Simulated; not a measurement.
# Effective band structure of Li2Ga, part 2 of 3

Aim: the bands of Li2Ga unfolded onto the small cell's zone, to see what the superstructure does to them.

DFT, LDA, plane-wave PAW, default files, scalar-relativistic (the session's first sound run).

So far: The structure; Unfolding onto the small cell.

## Step 2: Unfolding onto the small cell (continued)

Shapes are the site's partial DOS without matrix elements, which overweights lines from ligand s bands. The intensity by emission energy less the core level's binding energy, zero at the Fermi level; read off at these points; values in % of the unpolarised maximum:

```
emission energy less the core level's binding energy (eV)  Ga K-beta valence  Ga K-beta valence, E along x  Ga K-beta valence, E along y  Ga K-beta valence, E along z  Ga L3-N1
                                                   -16.00              0.997                         0.853                          1.02                          1.11     0.986
                                                   -15.50               1.15                         0.960                          1.17                          1.31      1.25
                                                   -15.00               1.33                          1.09                          1.35                          1.55      1.70
                                                   -14.50               1.48                          1.20                          1.50                          1.75      2.10
                                                   -14.00               1.55                          1.25                          1.56                          1.82      2.07
                                                   -13.50               1.57                          1.28                          1.58                          1.83      1.91
                                                   -13.00               1.62                          1.32                          1.63                          1.88      1.96
                                                   -12.50               1.72                          1.39                          1.74                          2.01      2.19
                                                   -12.00               1.88                          1.50                          1.90                          2.23      2.57
                                                   -11.50               2.11                          1.64                          2.13                          2.53      3.12
                                                   -11.00               2.40                          1.81                          2.43                          2.95      3.93
                                                   -10.50               2.79                          2.01                          2.82                          3.53      5.15
                                                   -10.00               3.33                          2.26                          3.36                          4.34      7.15
                                                    -9.50               4.09                          2.57                          4.14                          5.52      10.8
                                                    -9.00               5.21                          2.95                          5.31                          7.36      18.7
                                                    -8.50               6.90                          3.43                          7.00                          10.2      37.7
                                                    -8.00               9.19                          4.03                          8.99                          14.5      71.8
                                                    -7.50               11.7                          4.79                          10.5                          19.8      97.9
                                                    -7.00               14.0                          5.75                          11.4                          25.0      95.9
                                                    -6.50               16.1                          7.01                          12.5                          28.9      84.3
                                                    -6.00               18.4                          8.75                          15.0                          31.3      76.6
                                                    -5.50               21.1                          11.2                          19.7                          32.2      74.8
                                                    -5.00               24.6                          15.0                          26.8                          31.9      77.7
                                                    -4.50               28.7                          20.6                          34.4                          31.0      77.9
                                                    -4.00               33.8                          29.2                          40.9                          31.0      66.6
                                                    -3.50               41.6                          42.8                          47.6                          34.2      46.6
                                                    -3.00               54.7                          62.4                          58.5                          42.8      30.4
                                                    -2.50               71.7                          84.1                          74.7                          55.8      23.6
                                                    -2.00               87.7                           102                          91.5                          68.9      21.9
                                                    -1.50               98.2                           115                           103                          76.8      21.6
                                                    -1.27               99.9                           117                           104                          77.5      21.1
                                                    -1.18               99.9                           117                           104                          77.2      20.8
                                                    -1.00               98.6                           116                           103                          75.4      20.0
                                                    -0.50               86.2                           103                          89.9                          63.6      15.8
                                                     0.00               64.5                          77.7                          67.0                          46.3      10.1
                                                     0.50               42.7                          51.5                          44.1                          30.4      5.57
                                                     1.00               27.4                          32.8                          28.3                          19.7      3.38
```

Sums over each group's atoms; left-over states aren't shared out by site. Site centres, by row:

```
group  element  shell  occupied states  centre of occupied part (eV)  centre up to the window's top (eV)
  Ga1       Ga     4s            2.632                        -5.617                              -3.095
  Ga1       Ga     4p            5.482                        -2.026                              0.1016
  Ga1       Ga     3d            19.98                        -14.41                               -14.4
  Li3       Li     2s           0.8378                        -3.831                               1.091
  Li5       Li     2s           0.7788                        -3.709                               1.729
```

Window up to 6.5 eV. Shell moments, by row:

```
element  shell  occupied states an atom  centre of occupied part (eV)  rms width of occupied part (eV)  centre up to the window's top (eV)  rms width up to the window's top (eV)
     Ga     4s                    1.316                        -5.617                            2.019                              -3.095                                  4.364
     Ga     4p                    2.741                        -2.026                             1.86                              0.1016                                  3.101
     Ga     3d                     9.99                        -14.41                           0.3572                               -14.4                                 0.6036
     Li     2s                   0.4042                        -3.772                            2.734                               1.447                                  4.151
     Li    2p*                  0.07384                        -1.307                            1.384                               4.063                                  1.978
```

Shapes are the site's partial DOS without matrix elements, which overweights lines from ligand s bands. Emission peaks, by row:

```
                        line  energy (eV)  height (%)
           Ga K-beta valence        -1.25         100
Ga K-beta valence, E along x         -1.2       117.2
Ga K-beta valence, E along y        -1.25       104.4
Ga K-beta valence, E along z         -1.3       77.61
                    Ga L3-N1         -7.3         100
                    Ga L3-N1         -4.7       78.91
```

Broadened DOS, unweighted empty DOS against E, zero at the Fermi level; read off at these points:

E (eV), broadened DOS, unweighted empty DOS (states/eV/cell) and a bar:
```
    -0.93       0.00 
    -0.72       0.00 
    -0.42       0.04 
    -0.23       0.20 ##
    -0.03       0.58 #######
     0.28       1.06 ############
     0.47       1.08 ############
     0.68       1.02 ############
     0.97       0.95 ###########
     1.18       0.93 ###########
     1.38       0.98 ###########
     1.68       1.40 ################
     1.88       1.97 #######################
     2.08       2.49 #############################
     2.17       2.60 ##############################
     2.38       2.46 ############################
     2.58       2.21 ##########################
     2.88       2.11 ########################
     3.08       2.28 ##########################
     3.27       2.50 #############################
     3.58       2.49 #############################
     3.77       2.38 ############################
     3.98       2.39 ############################
     4.28       2.48 #############################
     4.47       2.48 #############################
     4.67       2.46 ############################
     4.97       2.47 ############################
     5.17       2.48 #############################
     5.38       2.47 ############################
     5.67       2.49 #############################
     5.88       2.58 ##############################
```

Valence density in the bc plane of the conventional cell at fractional x = 0.000, with atoms of Ga and Li within 0.2 Å of it. It is the smooth field of the valence electrons, not physical close to the nuclei.

Ten steps, logarithmic in the rise over the least value, from '0' (0 e/Å³) to '9' (34 e/Å³), each cell a mean:
```
100000000000000000000001221
100001330000000331000013563
200003651000002663000014996
100002541000001552000014885
100000110000000110000012342
110000000000000000000000111
122110000000000000000000001
256410000023100000013200001
489721000156400000046510001
378620000045300000035400001
134210000001000000001100001
111100000000000000000000011
```
Columns run along b (9.5 Å), rows up along c (4.4 Å), edges of the conventional cell, whose origin can differ from the input's. Atoms in or near the plane, at fractional coordinates: Ga at (0.92, 0.75), Ga at (0.08, 0.25), Li at (0.24, 0.75), Li at (0.76, 0.25), Li at (0.59, 0.75), Li at (0.41, 0.25).

ELF in the bc plane of the conventional cell at fractional x = 0.000, with atoms of Ga and Li within 0.2 Å of it. It is the smooth field of the valence electrons, not physical close to the nuclei.

Values, 7 rows by 16 columns, each cell a mean:
```
0.41 0.46 0.31 0.17 0.16 0.15 0.31 0.25 0.09 0.20 0.10 0.34 0.56 0.43 0.25 0.26
0.29 0.37 0.12 0.69 0.75 0.12 0.34 0.23 0.27 0.92 0.36 0.35 0.62 0.32 0.10 0.10
0.37 0.44 0.23 0.27 0.28 0.13 0.33 0.25 0.11 0.38 0.14 0.36 0.59 0.40 0.20 0.20
0.41 0.36 0.44 0.41 0.27 0.17 0.11 0.13 0.18 0.18 0.19 0.16 0.23 0.41 0.42 0.43
0.19 0.12 0.29 0.57 0.49 0.14 0.59 0.31 0.17 0.35 0.17 0.32 0.58 0.14 0.37 0.37
0.16 0.11 0.26 0.56 0.49 0.17 0.77 0.42 0.15 0.36 0.16 0.43 0.75 0.14 0.34 0.35
0.36 0.30 0.42 0.50 0.36 0.15 0.10 0.09 0.20 0.25 0.21 0.11 0.16 0.34 0.44 0.45
```
Columns run along b (9.5 Å), rows up along c (4.4 Å), edges of the conventional cell, whose origin can differ from the input's. Atoms in or near the plane, at fractional coordinates: Ga at (0.92, 0.75), Ga at (0.08, 0.25), Li at (0.24, 0.75), Li at (0.76, 0.25), Li at (0.59, 0.75), Li at (0.41, 0.25).

Electrostatic potential energy in the bc plane of the conventional cell at fractional x = 0.000, with atoms of Ga and Li within 0.2 Å of it. With pseudopotentials it is smooth inside the atoms' cores, unlike the true potential.

Ten even steps from '_' (-26 eV) to '@' (7 eV), each cell a mean:
```
%%@@@@@@@@%%%%%%%%@@@@@@@@@@%%%%%%%%@@@@@@@@@@##++==**
**@@@@@@%%++::--##@@@@@@@@@@**--::++%%@@@@@@##--::::::
==%%@@@@##::____++%%@@@@@@%%==____--%%@@@@@@**::::::::
++%%@@@@%%--__..++@@@@@@@@%%++..__==%%@@@@@@**::::::::
##@@@@@@@@##++**%%@@@@@@@@@@%%++++##@@@@@@@@%%++--::--
%%%%%%@@@@@@@@@@@@@@@@@@@@@@@@@@%%@@@@@@@@@@@@%%##**##
##++==**%%@@@@@@@@@@%%##%%@@@@@@@@@@@@%%##%%@@@@@@@@%%
--::::::++@@@@@@@@##==::++%%@@@@@@@@%%++::==##@@@@@@%%
::::::::==%%@@@@@@++____..##@@@@@@@@##::____++@@@@@@**
::::::::==%%@@@@@@**..__::##@@@@@@@@##--__..**@@@@@@##
++--::--##@@@@@@@@%%**++##%%@@@@@@@@%%##++**%%@@@@@@%%
%%##**##%%@@@@@@@@@@@@%%@@@@@@@@@@@@@@@@@@@@@@@@%%%%%%
```
Columns run along b (9.5 Å; values clipped at the 3rd and 97th percentile), rows up along c (4.4 Å), edges of the conventional cell, whose origin can differ from the input's. Atoms in or near the plane, at fractional coordinates: Ga at (0.92, 0.75), Ga at (0.08, 0.25), Li at (0.24, 0.75), Li at (0.76, 0.25), Li at (0.59, 0.75), Li at (0.41, 0.25).

The spectra weight each projected shell by its atomic cross section (Dirac–Hartree–Slater) and angular factor, for unpolarised light with the analyser at 45° from the beam. Broadening, on top of any smearing of the DOS itself: a Gaussian of 0.2 eV and a Lorentzian of 0.1 eV plus 0.03 times the binding energy (full widths), Fermi edge at 300 K. Curves are cut 10 eV under the photon energy, above any shell that the free atom's threshold puts out of reach, or at the lower edge of the window: 11.2 eV at 21.2 eV, 16.1 eV at 100 eV, 16.1 eV at 1486.7 eV and 16.1 eV at 5950 eV. A star in tables and legends marks shells that hold the states left over by the projection (1.0 % of the filled ones), a stand-in for orbitals that the files don't project on. Dipole terms alone, which is rough above 3 keV; no background, satellites or final-state effects.

How the area divides among the shells (%):

```
shell  21.2 eV  100 eV  1486.7 eV  5950 eV
Ga 4s      0.9     0.5        4.1     28.2
Ga 4p     70.8     0.3        3.4     10.2
Ga 3d      0.0    99.0       92.4     61.5
Li 2s     27.5     0.1        0.0      0.1
```

States with weight above 0.08 nearest the zero at Γ of the zone, within the window kept, -8.2 to 2.8 eV (levels that the program groups as degenerate share a row):

```
E (eV)  weight, total
 -8.16           0.79
 -0.89           0.11
```

States with weight above 0.08 nearest the zero at H of the zone, within the window kept, -8.2 to 2.8 eV (levels that the program groups as degenerate share a row):

```
E (eV)  weight, total
 -0.27           0.09
  2.61           0.11
```

States with weight above 0.08 nearest the zero at N of the zone, within the window kept, -8.2 to 2.8 eV (levels that the program groups as degenerate share a row):

```
E (eV)  weight, total
 -6.01           0.08
 -5.68           0.09
 -1.29           0.34
 -1.20           0.56
  2.06           0.57
  2.10           0.11
```

States with weight above 0.08 nearest the zero at P of the zone, within the window kept, -8.2 to 2.8 eV (levels that the program groups as degenerate share a row):

```
E (eV)  weight, total
  0.48           0.10
  2.00           0.51
  2.20           0.12
  2.48           0.83
```

At this lattice the functional leaves a pressure of -3.7 GPa, which narrows the bands against the functional's own equilibrium. At the Fermi level the DOS is 1.39 states/eV a cell, and on the broadened curves Ga 4p holds 76 % of the total there.

Wall times in the study that this comes from, which may hold more runs than are used here (Li2Ga, 6 atoms, k-mesh 8×8×8), all on 4 threads of Arm Neoverse V1, shared host:

| run | level | cutoff | dense mesh | wall time |
| --- | --- | --- | --- | --- |
| SCF, states at listed k-points, bands and DOS | LDA | 420 eV | 12×12×12 | 14 s |
| SCF and states at listed k-points | r2SCAN | 500 eV | – | 14 s |

[end of part 2 of 3]

[Logs are printed without paths, hosts, clocks, repeated set-up lines and the standing remarks that a program may print on its own settings, such as how far it seeks lower states.]

[Hosts, paths, dates, database ids (printed as entryN), source tags and the programs' standing remarks are cut or masked in the printed files.]

[Maps of the electrostatic potential energy from the program leave out the sawtooth potential of an applied field or a dipole correction, so their vacuum need not be flat; work functions include it.]
